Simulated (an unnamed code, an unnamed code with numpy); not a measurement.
# CSO: Seebeck coefficient, 900 K against p-type doping, fitted and tested on a withheld row

System: CSO, 1 C, 1 S and 1 O in the cell, space group R3m. Cell as run: a = 4.250, b = 4.250, c = 4.250 Å, angles 99.7, 99.7, 99.7°, 3 atoms. From the study “CSO: band edges, effective masses and transport”.

Method: DFT PBEsol, scalar-relativistic, plane waves, PAW; PAW set soft_1 (unnamed code). Settings shared by all rows: cutoff 420 eV. At 300 K and 1e18 cm⁻³ the electrons give a Lorenz number of 2.16e-8 V²/K², against 1.86e-8 for one parabolic band: non-parabolic or further bands raise it, and so does an edge that the interpolation resolves poorly, so the value is rough. Semilocal functionals usually give gaps that are too small, and light masses that are too light along with them.

Boltzmann transport in rigid bands with a constant relaxation time, without phonon drag. Mean of the diagonal.

The table, with one value held back:

```
p-type doping (cm⁻³)  Seebeck coefficient, 900 K (μV/K)
            1.000e17                             1111.4
            1.000e18                              913.0
            3.000e18                                  ?
            1.000e19                              714.5
            3.000e19                              619.9
            1.000e20                              516.1
            3.000e20                              421.5
            1.000e21                              317.9
```

Choose a law, fit it, and give the withheld Seebeck coefficient, 900 K (p-type doping = 3.000e18 cm⁻³).

**Law.** For a non-degenerate semiconductor the Seebeck coefficient moves by (k/e) ln 10 = 198 μV/K for each decade of carriers, a straight line in log10 n. Only rows with |S| over 200 μV/K (a picked bound, near the onset of degeneracy) and past any maximum of |S| are used. In symbols, S = c0 + c1 log10 n, with Seebeck coefficient, 900 K in μV/K.

**Fit.** Least squares on 7 rows: the means are 19.2791 for log10 n and 659.186 for the value; the sums about the means are Sxx = 11.8636 and Sxy = -2353.7. So c1 = Sxy/Sxx = -198.397 and c0 = 659.186 − c1 × 19.2791 = 4484.1.

```
p-type doping (cm⁻³)  log10 n  computed      fit  computed − fit
            1.000e17       17    1111.4  1111.35            0.05
            1.000e18       18     913.0   912.95            0.05
            1.000e19       19     714.5   714.56           -0.06
            3.000e19   19.477     619.9   619.92           -0.02
            1.000e20       20     516.1   516.16           -0.06
            3.000e20   20.477     421.5   421.52           -0.02
            1.000e21       21     317.9   317.76            0.14
```

The slope is -198 μV/K a decade, 100 % of the non-degenerate 198.

**Prediction.** At p-type doping = 3.000e18 cm⁻³, log10 n = 18.477, so the law predicts 818.32 μV/K. The computed value is 818.3 μV/K, within one unit of its last digit of the prediction. The row lies between fitted rows, so this is an interpolation. The miss is of the size of the rounding of the printed values.

Measured cost of this study's runs, whether or not they are used above (unnamed code, PBEsol, CSO, 3 atoms, k-mesh 6×6×6, cutoff 420 eV), all on 4 threads of Arm Neoverse V2, shared host:

| run | dense mesh | runs | wall time |
| --- | --- | --- | --- |
| SCF | – | 1 | 1.5 s |
| cell relaxation | – | 3 | 4 to 9.3 s each |
| SCF, dense-mesh levels and bands, from a saved state | 12×12×12 | 1 | 5.3 s |
| SCF and states at listed k-points, from a saved state | – | 3 | 1.5 to 4.3 s each |

Each time is that of one step. Some steps read the files of earlier runs, which need not all be listed here.

[Launcher and loader lines and one remark on files are left out of these logs.]

[Logs are printed without paths, hosts, clocks, repeated set-up lines and the standing remarks that a program may print on its own settings, such as how far it seeks lower states.]

[Hosts, paths, dates, database ids (printed as entryN), source tags and the programs' standing remarks are cut or masked in the printed files.]
